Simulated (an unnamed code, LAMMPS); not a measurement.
## K+ BF4- in propylene carbonate and diethyl carbonate at 330 K (197 atoms): a reference run and its variants

Density of this cell: 1.10 g/cm³. The cell holds 197 atoms: 55 C, 36 O, 100 H, 1 B, 4 F and 1 K. Cell: a = 13.039 Å, b = 13.039 Å, c = 13.039 Å, α = 90.0°, β = 90.0°, γ = 90.0°. 5 propylene carbonate, 7 diethyl carbonate, 1 K+, 1 BF4- placed at random, at 1.1 g/cm³; overlaps pushed apart, then 10 ps at 550 K with stiff harmonic cages for PF6 and BF4 with UFF radii; Joung-Cheatham ions (J. Phys. Chem. B 112, 9020 (2008)); MMFF94 bonds, angles, torsions, charges and radii (Halgren, J. Comput. Chem. 17, 490 (1996)) in harmonic and 12-6 forms; charges of ions scaled by 0.8. Snapshot after 30 ps at 330 K and fixed volume.

Geometry: as built.

Reference run: Kohn-Sham DFT, PBE+D3(BJ), PAW (set soft_2), plane waves (unnamed code), cutoff 420 eV, Γ point, fixed occupations.

* r.m.s. force component: 0.9358 eV/Å
* pressure: 2.208 GPa
* gap (highest filled to lowest empty level): 5.223 eV
* SCF cycles: 11
* time: 27 s on 8 threads of Intel Xeon Platinum 8259CL at 2.50GHz (Skylake/Cascade Lake), shared host

Q: Estimate how much each variant changes the results, and its time and memory.
- cutoff 300 eV
- support functions low
- support functions medium
- accuracy high
- functional RPBE+D3(BJ)
- cutoff 350 eV
- functional r2SCAN+D3(BJ) (500 eV)
- k-mesh 2×2×2

Differences are against the plane-wave reference (Kohn-Sham DFT, PBE+D3(BJ), PAW (set soft_2), plane waves), whose r.m.s. force component is 0.936 eV/Å. Energies are set beside the reference only for runs with its functional, potentials and electron count. The program adds a Pulay correction for the finite basis to its stress, so pressure follows the cutoff otherwise than in a code without one. Times are for 8 threads of Intel Xeon Platinum 8259CL at 2.50GHz (Skylake/Cascade Lake), shared host. The reference's time includes grids, which some other runs skip.

| run | Δ force, r.m.s. (meV/Å) | share of r.m.s. force (%) | Δ energy (meV/atom) | Δ pressure (GPa) | Δ gap (eV) | cycles | time | host memory (GiB) |
| --- | --- | --- | --- | --- | --- | --- | --- | --- |
| reference | - | - | - | - | - | 11 | 27 s | 3.3 |
| cutoff 300 eV | 110 | 11.8 | 152 | 0.969 | 1.0e-4 | 11 | 18 s | 2.2 |
| support functions low | 6.06 | 0.647 | -4.35 | -0.028 | -0.001 | 14 | 2.2 min | 4.0 |
| support functions medium | 6.06 | 0.648 | -4.38 | -0.0308 | -5.0e-4 | 16 | 4.1 min | 7.0 |
| accuracy high | 0.007 | 8.0e-4 | 0 | 0 | 0 | 13 | 28 s | 3.5 |
| functional RPBE+D3(BJ) | 91.4 | 9.77 | - | 0.564 | 0.0354 | 11 | 26 s | 3.3 |
| cutoff 350 eV | 26.9 | 2.87 | 30.5 | 0.164 | 4.0e-4 | 11 | 22 s | 2.6 |
| functional r2SCAN+D3(BJ) (500 eV) | 186 | 19.9 | - | -1.86 | 0.609 | 11 | 65 s | 6.4 |
| k-mesh 2×2×2 | 0.303 | 0.0324 | 0.0196 | -4.0e-4 | -4.0e-4 | 11 | 3.8 min | 12 |

Among the changes of functional, dispersion, potentials or spin set against this reference, functional r2SCAN+D3(BJ) (500 eV) moves the forces most, by 186 meV/Å r.m.s. (20 %). Among numerical settings the force difference runs from 0.007 meV/Å (accuracy high) to 110 meV/Å (cutoff 300 eV). At 197 atoms the fastest of the runs at a preset level, support functions low, takes roughly 4.8 times the time of plane waves (whose run also made extra analyses, so the like-for-like ratio is larger), in 14 SCF cycles against 11. Differences between support functions and plane waves include what basis error the plane-wave run still has. 

[Hosts, paths, dates, database ids (printed as entryN), source tags and the programs' standing remarks are cut or masked in the printed files.]

[The MMFF94 radii named for the starting cell were scaled by 0.96; in molecules described by MMFF94, hydrogen bound to N, O or S took a small fixed 12-6 site in their place.]
